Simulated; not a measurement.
# MnO2: parallel and opposed starts

Does MnO2 prefer parallel or opposed moments?

Main program and level: unnamed code; PBEsol with U = 4 eV on Mn d; plane-wave spin-polarised DFT, collinear, PAW, self-consistent single point; PAW set soft_1.

**1. The structure**

Symmetry: P-3m1, No. 164, trigonal system. The conventional cell has a = 2.857 Å, b = 2.857 Å, c = 4.601 Å, α = 90.00°, β = 90.00°, γ = 120.00°. Mn has 6 O at 1.90 Å nearest. Nearest to O lie 3 Mn at 1.90 Å. Farther neighbours and most contacts between anions are not listed.

Coordinates:

```cif
data_structure
_symmetry_space_group_name_H-M 'P-3m1'
_symmetry_Int_Tables_number 164
_cell_length_a 2.8566
_cell_length_b 2.8566
_cell_length_c 4.6014
_cell_angle_alpha 90.000
_cell_angle_beta 90.000
_cell_angle_gamma 120.000
_cell_volume 32.52
loop_
_atom_site_label
_atom_site_type_symbol
_atom_site_symmetry_multiplicity
_atom_site_Wyckoff_symbol
_atom_site_fract_x
_atom_site_fract_y
_atom_site_fract_z
_atom_site_occupancy
Mn1 Mn 1 b 0.00000 0.00000 0.50000 1
O1 O 2 d 0.66667 0.33333 0.29371 1
```

**2. Run 1 (ferro +)**

The first start has every moment pointing the same way.

input.yaml

```yaml
crystal:
  lattice:
    - [2.8565781804, 0.0, 0.0]
    - [-1.4282890902, 2.4738692722, 0.0]
    - [0.0, 0.0, 4.6013740589]
  atoms:
    - { symbol: Mn, position: [0.0, 0.0, 0.5], spin: 4.5 }
    - { symbol: O, position: [0.66666667, 0.33333333, 0.29370743] }
    - { symbol: O, position: [0.33333333, 0.66666667, 0.70629257] }
magnetization:
  spin_polarized: true
kpoints:
  mp_grid: { grid: [12, 12, 6] }
hamiltonian:
  xc: pbesol
  hubbard: { sites: [{ species: Mn, l: d, u_eff: 4.0 }] }
  pseudopotentials: { kind: paw, paw: { folder: soft_1 }, xc_functional: pbe }
scf:
  occupations: { method: fermi_dirac, width: 0.05 }
checkpoint:
  write: ground.run
  compress: false
  write_wavefunctions: false
  write_every: 100000
```

On the command line:

```bash
$ dft run input.yaml --threads 4 --pin off --max-ram 8192MiB --backend cpu --events-out ev --progress --plain --runs-dir out
```

Numbers of over 12 decimals in the logs are rounded to 6 here.

The program printed:

```text
Mn: projections on atomic orbitals take those of the free atom [Ne] 3s2 3p6 3d5 4s2, of charge +0.00 (hamiltonian.pseudopotentials.projection_atoms); the dataset's partial waves leave at most 9.1e-7 of an orbital's norm unspanned inside its sphere
O: projections on atomic orbitals take those of the free atom [He] 2s2 2p4, of charge +0.00 (hamiltonian.pseudopotentials.projection_atoms); the dataset's partial waves leave at most 1.9e-8 of an orbital's norm unspanned inside its sphere
Engine: dft, aarch64-unknown-linux-gnu
Pseudopotentials: kind: paw
Pseudopotential: Mn, paw, valence charge 15, recommended cutoff 420 eV (normal), soft_1/Mn.paw
Pseudopotential: O, paw, valence charge 6, recommended cutoff 420 eV (normal), soft_1/O.paw
Functional definition: PBEsol
  exchange = pbesol_x
  correlation = pbesol_c
Crystal: 3 atoms, lattice volume = 32.517 Å³
Basis set: ecut = 420 eV, 615 PW (Γ)
Bands: 20, of which v1, the nominal top of the filled ones, is band 14 counted from 1 (13 counted from 0)
Symmetry: 12 space group operations
Space group: P-3m1 (ITA 164), of the structure as read, at distance tolerance 3.2e-5 Å
Magnetic group: BNS 164.85 (UNI 1315), of the structure as read, at distance tolerance 3.2e-5 Å
k-points: 100 of 864
Non-local potential: Mn, projectors of the file, l = 0: 3, l = 1: 2, l = 2: 3, l = 3: 1
Non-local potential: O, projectors of the file, l = 0: 2, l = 1: 2, l = 2: 1
PAW form: soft (Blöchl's): semilocal exchange-correlation on the pseudo side does not see the compensation charge
PAW frozen core: Mn, regenerated for the run's functional, and the local potential with it (the file was generated under x = pbe(κ = 0.804, μ = 0.219515), c = pbe(β = 0.066725))
PAW frozen core: O, regenerated for the run's functional, and the local potential with it (the file was generated under x = pbe(κ = 0.804, μ = 0.219515), c = pbe(β = 0.066725))
PAW one-centre angular grid: Mn, 590 points (default); XC on 64 Gauss nodes
PAW one-centre angular grid: O, 110 points (default); XC on 64 Gauss nodes
Initial density: superposition of atomic densities (chi_scale 0.1, normalization cell, long waves kept (reshape's long-wave potential 0.12 eV rms))
Starting moments: Σ|m| = 4.5 μB on 1 of 3 sites
Initial wavefunctions: pseudopotential atomic-orbital guess
Functional: x = pbesol(κ = 0.804, μ = 0.123457), c = pbesol(β = 0.046)
SCF iter   1: F=—  HF=-4988.363746 eV  |F-HF|=—  |Δ(HF+E_count)|=         —  Δρ=1.31e-1 (↑8.76e-2 ↓1.31e-1)  dr2=1.41e1  dr2_m=7.64e-1  M=3.028 μB ∫|m|=4.006 μB  β_m=0.30  ethr=3.10e-3  ⟨swp⟩=5.8  Hψ=18060  notcnv=0
preconditioner: auto → none  [metal: Δε(μ)=0.094 eV  Ē_g=14.372 eV  σ=0.050 eV  W_gap=0.39  n_scr=8 (ndim 8)  ℏωp=28.4 eV  f_vac=0.091  D(μ)=0.49/eV (n_scr^D=2)  sad-step TF]
SCF iter   2: F=—  HF=-4987.146148 eV  |F-HF|=—  |Δ(HF+E_count)|=    1.22e0  Δρ=5.28e-2 (↑4.84e-2 ↓5.28e-2)  dr2=9.86e-1  dr2_m=6.15e-1  M=3.000 μB ∫|m|=4.073 μB  β_m=0.30  ethr=3.10e-3  ⟨swp⟩=3.0  Hψ=9968  notcnv=0  defer=259
SCF iter   3: F=—  HF=-4987.230693 eV  |F-HF|=—  |Δ(HF+E_count)|=   8.45e-2  Δρ=4.24e-2 (↑4.24e-2 ↓3.44e-2)  dr2=2.37e-1  dr2_m=3.72e-1  M=3.000 μB ∫|m|=3.988 μB  β_m=0.30  ethr=3.10e-3  ⟨swp⟩=2.3  Hψ=6416  notcnv=0  defer=267
SCF iter   4: F=—  HF=-4987.418701 eV  |F-HF|=—  |Δ(HF+E_count)|=   1.88e-1  Δρ=3.07e-2 (↑3.07e-2 ↓2.35e-2)  dr2=2.38e-2  dr2_m=2.07e-1  M=3.000 μB ∫|m|=3.925 μB  β_m=0.30  ethr=8.76e-4  ⟨swp⟩=2.7  Hψ=7123  notcnv=0  defer=267
SCF iter   5: F=—  HF=-4987.562562 eV  |F-HF|=—  |Δ(HF+E_count)|=   1.44e-1  Δρ=2.12e-2 (↑2.12e-2 ↓1.90e-2)  dr2=5.86e-3  dr2_m=1.20e-1  M=3.000 μB ∫|m|=3.867 μB  β_m=0.30  ethr=8.81e-5  ⟨swp⟩=2.1  Hψ=7557  notcnv=0  defer=277
SCF iter   6: F=—  HF=-4987.628189 eV  |F-HF|=—  |Δ(HF+E_count)|=   6.56e-2  Δρ=1.83e-2 (↑1.83e-2 ↓1.45e-2)  dr2=8.34e-3  dr2_m=7.92e-2  M=3.000 μB ∫|m|=3.810 μB  β_m=0.30  ethr=2.17e-5  ⟨swp⟩=2.2  Hψ=6001  notcnv=0  defer=277
SCF iter   7: F=—  HF=-4987.666863 eV  |F-HF|=—  |Δ(HF+E_count)|=   3.87e-2  Δρ=1.43e-2 (↑1.06e-2 ↓1.43e-2)  dr2=6.20e-3  dr2_m=4.55e-2  M=3.000 μB ∫|m|=3.770 μB  β_m=0.30  ethr=2.17e-5  ⟨swp⟩=2.1  Hψ=6997  notcnv=0  defer=291
Mixer restart at iter 7: flushing history
spin-set hold released at iteration 7 (site moments contracting): the magnetisation degrees of freedom join the quasi-Newton model from the next iteration; the mixer history was flushed
SCF iter   8: F=—  HF=-4987.690625 eV  |F-HF|=—  |Δ(HF+E_count)|=   2.38e-2  Δρ=1.36e-2 (↑1.36e-2 ↓9.06e-3)  dr2=8.75e-3  dr2_m=3.78e-2  M=3.000 μB ∫|m|=3.722 μB  β_m=0.65  ethr=2.17e-5  ⟨swp⟩=2.2  Hψ=6751  notcnv=0  defer=291
SCF iter   9: F=—  HF=-4987.726235 eV  |F-HF|=—  |Δ(HF+E_count)|=   3.56e-2  Δρ=1.23e-2 (↑1.98e-3 ↓1.23e-2)  dr2=4.84e-2  dr2_m=1.11e-2  M=3.000 μB ∫|m|=3.656 μB  β_m=0.74  ethr=2.17e-5  ⟨swp⟩=2.2  Hψ=7636  notcnv=0  defer=297
SCF iter  10: F=—  HF=-4987.736930 eV  |F-HF|=—  |Δ(HF+E_count)|=   1.07e-2  Δρ=3.37e-3 (↑3.37e-3 ↓1.73e-3)  dr2=8.29e-4  dr2_m=1.90e-3  M=3.000 μB ∫|m|=3.511 μB  β_m=0.87  ethr=2.17e-5  ⟨swp⟩=2.3  Hψ=7696  notcnv=0  defer=311
SCF iter  11: F=—  HF=-4987.738250 eV  |F-HF|=—  |Δ(HF+E_count)|=   1.32e-3  Δρ=1.13e-3 (↑7.04e-4 ↓1.13e-3)  dr2=4.12e-4  dr2_m=1.00e-4  M=3.000 μB ∫|m|=3.473 μB  β_m=0.71  ethr=3.07e-6  ⟨swp⟩=2.5  Hψ=6703  notcnv=0  defer=312
SCF iter  12: F=—  HF=-4987.738138 eV  |F-HF|=—  |Δ(HF+E_count)|=   1.11e-4  Δρ=1.59e-4 (↑1.47e-4 ↓1.59e-4)  dr2=1.25e-5  dr2_m=4.25e-6  M=3.000 μB ∫|m|=3.465 μB  β_m=0.79  ethr=1.53e-6  ⟨swp⟩=2.5  Hψ=5983  notcnv=0  defer=312
SCF iter  13: F=—  HF=-4987.738140 eV  |F-HF|=—  |Δ(HF+E_count)|=   2.13e-6  Δρ=3.60e-5 (↑3.60e-5 ↓3.34e-5)  dr2=2.79e-8  dr2_m=3.49e-7  M=3.000 μB ∫|m|=3.463 μB  β_m=0.90  ethr=3.70e-10  ⟨swp⟩=2.1  Hψ=12648  notcnv=0
iter 14 met the thresholds in force, and the SCF goes on: an eigenvalue changes by 0.99 meV, over its tolerance of 0.50 meV (output.eigenvalues, Limitations)
SCF iter  14: F=-4987.738141 eV  HF=-4987.738141 eV  |F-HF|=3.20e-8  |Δ(HF+E_count)|=   4.25e-7  Δρ=9.42e-6 (↑9.42e-6 ↓2.55e-6)  dr2=3.76e-8  dr2_m=4.15e-9  M=3.000 μB ∫|m|=3.463 μB  β_m=0.91  ethr=1.03e-10  ⟨swp⟩=3.0  Hψ=9324  notcnv=0
SCF iter  15: F=-4987.738141 eV  HF=-4987.738141 eV  |F-HF|=5.00e-10  |Δ(HF+E_count)|=   2.09e-9  Δρ=1.21e-6 (↑1.21e-6 ↓7.20e-7)  dr2=5.89e-10  dr2_m=1.10e-10  M=3.000 μB ∫|m|=3.463 μB  ethr=1.03e-10  ⟨swp⟩=1.0  Hψ=9791  notcnv=0
SCF 1 converged in 15 iterations: F = -4987.738141 eV  dr2 = 5.89e-10
  greatest PAW one-centre occupation: 1.001 electrons in one spin orbital (limit 2), on the Mn atom at site 0 (counted from 0), in its partial waves of l = 1
SCF converged after 15 iterations
an eigenvalue changed by more than its tolerance at an iteration that met the thresholds in force, so the SCF went on 1 time: the last check found none over its tolerance
Magnetization: 3.0000 μB (15.0000 up, 12.0000 down)
Absolute magnetization: 3.4642 μB (∫|ρ↑−ρ↓|, with the PAW one-centre terms)
Spin contamination: 0.1190 ħ² per cell (⟨S²⟩ above its minimum at these occupations)
Per-site moments (μB) at R_I (Å): [(2.763095, 0.784949), (-0.099380, 0.784949), (-0.099380, 0.784949)]
Free energy (F): -4987.738141 eV
Harris-Foulkes:  -4987.738141 eV  (|F-HF|=5.00e-10)
Internal energy: -4987.738141 eV  (E = F + TS)
E sigma→0 (E₀):  -4987.738141 eV
Fermi energy:    8.157850 eV
--- Per-component energies (eV) ---
  E_band       = -371.799810
  E_kinetic    = 651.007094
  E_local      = -3774.563941  (includes V_loc(G=0)·N_el)
  E_nonlocal   = 553.604264
  E_hartree    = 1471.909405
  E_xc         = -249.690295
  E_vxc        = -320.414138  (∫ρ·V_xc dr)
  E_hubbard    = 2.447218  (on-site DFT+U / exact-exchange correction)
  E_vhub       = -5.160259  (the Hubbard potential's part of the band-sum identity)
  E_paw        = -1603.203648  (= ΣΔE_a)
  E_vpaw       = -420.093808  (= ΣTr[D̂ρ^β])
  E_aug_tail   = 0.001586  (compensation charges beyond the density's cutoff)
  E_ewald      = -2039.490050
  E_core_change = 0.240226  (= ΣΔE_core)
  E_smearing   = -0.000000  (= −TS)
  E_closure    = 0.000000  (closes the sum)
  Σ components = -4987.738141   (vs F -4987.738141, Δ=0.00e0)
Occupation matrices written to <dir>
```

It took 3.4 s on 4 threads of Arm Neoverse V2, shared host; peak memory 0.4 GiB.

Site moment by atom:

```tsv
atom	site moment (μB)
Mn1	2.76
O2	-0.10
O3	-0.10
```

The run ends ferromagnetic, with moments up to 2.76 μB.

**3. Order 2, typed as antiferro q=(0,1/2,0) +−**

Wavevectors q are in fractions of the reciprocal vectors of the first cell as typed.

Now an order with opposed moments, at the same cutoff and smearing.

The shells start from the occupation matrices of the lowest run so far, in the hope that the orders share one orbital state.

The cell is doubled to 6 atoms to hold this order.

input.yaml

```yaml
crystal:
  lattice:
    - [2.8565781804, 0.0, 0.0]
    - [-2.8565781804, 4.9477385444, 0.0]
    - [0.0, 0.0, 4.6013740589]
  atoms:
    - { symbol: Mn, position: [0.0, 0.0, 0.5], spin: 4.5 }
    - { symbol: Mn, position: [0.0, 0.5, 0.5], spin: -4.5 }
    - { symbol: O, position: [0.66666667, 0.166666665, 0.29370743] }
    - { symbol: O, position: [0.66666667, 0.666666665, 0.29370743] }
    - { symbol: O, position: [0.33333333, 0.333333335, 0.70629257] }
    - { symbol: O, position: [0.33333333, 0.833333335, 0.70629257] }
magnetization:
  spin_polarized: true
kpoints:
  mp_grid: { grid: [12, 6, 6] }
hamiltonian:
  xc: pbesol
  hubbard:
    occupation_matrices:
      a0_more:
        matrix:
          - [0.9915, 0.0, 0.0, 0.0, 0.0]
          - [0.0, 0.739, 0.0, 0.0, -0.2145]
          - [0.0, 0.0, 0.739, -0.2145, 0.0]
          - [0.0, 0.0, -0.2145, 0.8116, 0.0]
          - [0.0, -0.2145, 0.0, 0.0, 0.8116]
      a0_less:
        matrix:
          - [0.0988, 0.0, 0.0, 0.0, 0.0]
          - [0.0, 0.217, 0.0, 0.0, 0.103]
          - [0.0, 0.0, 0.217, 0.103, 0.0]
          - [0.0, 0.0, 0.103, 0.201, 0.0]
          - [0.0, 0.103, 0.0, 0.0, 0.201]
    sites:
      - { site: 0, l: d, u_eff: 4.0, starting_ns: [{ spin: up, occupation_matrix: a0_more }, { spin: down, occupation_matrix: a0_less }] }
      - { site: 1, l: d, u_eff: 4.0, starting_ns: [{ spin: up, occupation_matrix: a0_less }, { spin: down, occupation_matrix: a0_more }] }
  pseudopotentials: { kind: paw, paw: { folder: soft_1 }, xc_functional: pbe }
scf:
  occupations: { method: fermi_dirac, width: 0.05 }
  lower_state_search: "off"
checkpoint:
  write: ground.run
  compress: false
  write_wavefunctions: false
  write_every: 100000
```

The program printed:

```text
[...]
Crystal: 6 atoms, lattice volume = 65.034 Å³
Basis set: ecut = 420 eV, 1271 PW (Γ)
Bands: 38, of which v1, the nominal top of the filled ones, is band 27 counted from 1 (26 counted from 0)
Symmetry: 4 space group operations
[...]
k-points: 134 of 432
[...]
Starting moments: Σ|m| = 9 μB on 2 of 6 sites
Starting magnetic order: antiferromagnet; a translation exchanges its spin sublattices: spin-degenerate at every k-point
[...]
SCF iter   1: F=—  HF=-9977.279524 eV  |F-HF|=—  |Δ(HF+E_count)|=         —  Δρ=1.25e-1 (↑1.25e-1 ↓1.25e-1)  dr2=3.04e1  dr2_m=2.89e0  M=0.000 μB ∫|m|=7.045 μB  β_m=0.30  ethr=3.10e-3  ⟨swp⟩=6.0  Hψ=20156  notcnv=0  defer=17
[...]
spin=Collinear: Kerker preconditioning applied to the charge; magnetization (m = ρ↑ − ρ↓) channel mixes plain (no charge-response kernel on spin).
SCF iter   2: F=—  HF=-9974.958385 eV  |F-HF|=—  |Δ(HF+E_count)|=    2.32e0  Δρ=6.23e-2 (↑6.23e-2 ↓6.23e-2)  dr2=2.07e0  dr2_m=1.77e0  M=0.000 μB ∫|m|=7.094 μB  β_m=0.30  ethr=3.10e-3  ⟨swp⟩=3.0  Hψ=11594  notcnv=0  defer=524
[...]
spin=Collinear: Resta preconditioning applied to the charge; magnetization (m = ρ↑ − ρ↓) channel mixes plain (no charge-response kernel on spin).
SCF iter   3: F=—  HF=-9975.102112 eV  |F-HF|=—  |Δ(HF+E_count)|=   1.44e-1  Δρ=4.20e-2 (↑4.20e-2 ↓4.20e-2)  dr2=1.11e0  dr2_m=8.72e-1  M=0.000 μB ∫|m|=7.080 μB  β_m=0.30  ethr=3.10e-3  ⟨swp⟩=2.1  Hψ=7115  notcnv=0  defer=533
[...]
SCF iter  13: F=-9975.360038 eV  HF=-9975.360038 eV  |F-HF|=5.57e-9  |Δ(HF+E_count)|=   4.09e-8  Δρ=3.93e-6 (↑3.93e-6 ↓3.93e-6)  dr2=6.63e-9  dr2_m=7.23e-9  M=0.000 μB ∫|m|=6.724 μB  ethr=1.85e-10  ⟨swp⟩=2.0  Hψ=14932  notcnv=0
SCF 1 converged in 13 iterations: F = -9975.360038 eV  dr2 = 6.63e-9
[...]
SCF converged after 13 iterations
Magnetization: 0.0000 μB (27.0000 up, 27.0000 down)
Absolute magnetization: 6.7669 μB (∫|ρ↑−ρ↓|, with the PAW one-centre terms)
[...]
Per-site moments (μB) at R_I (Å): [(2.671139, 0.784949), (-2.671139, 0.784949), (-0.026530, 0.784949), (0.026530, 0.784949), (0.026530, 0.784949), (-0.026530, 0.784949)]
Free energy (F): -9975.360038 eV
[...]
Internal energy: -9975.360038 eV  (E = F + TS)
E sigma→0 (E₀):  -9975.360038 eV
Fermi energy:    8.079028 eV
[...]
--- Specified on-site occupations, and those of the state reported ---
  electrons in the specified blocks: 10.0550 specified, 10.0687 found
  site 1 (l=d) ↓: largest change of an orbital's occupation 0.0378; electrons 4.0927 specified, 4.0473 found; spectral distance 0.0391
  site 0 (l=d) ↑: largest change of an orbital's occupation 0.0378; electrons 4.0927 specified, 4.0473 found; spectral distance 0.0391
[...]
Occupation matrices written to <dir>
```

It took 6.2 s on 4 threads; peak memory 0.73 GiB.

Site moment by atom:

```tsv
atom	site moment (μB)
Mn1	2.67
Mn2	-2.67
O3	-0.03
O4	0.03
O5	0.03
O6	-0.03
```

The run ends antiferromagnetic, with moments up to 2.67 μB, 19.4 meV an atom above the first run in free energy.

[end of part 1 of 2]

[Logs and program files are shortened in this print: banners, set-up blocks, solver, clock and traceback lines can be left out without a mark of their own.]

[Logs are printed without paths, hosts, clocks, repeated set-up lines and the standing remarks that a program may print on its own settings, such as how far it seeks lower states.]

[Hosts, paths, dates, database ids (printed as entryN), source tags and the programs' standing remarks are cut or masked in the printed files.]

[Where a cell is said to come from a database of computed structures, the database is the Materials Project.]
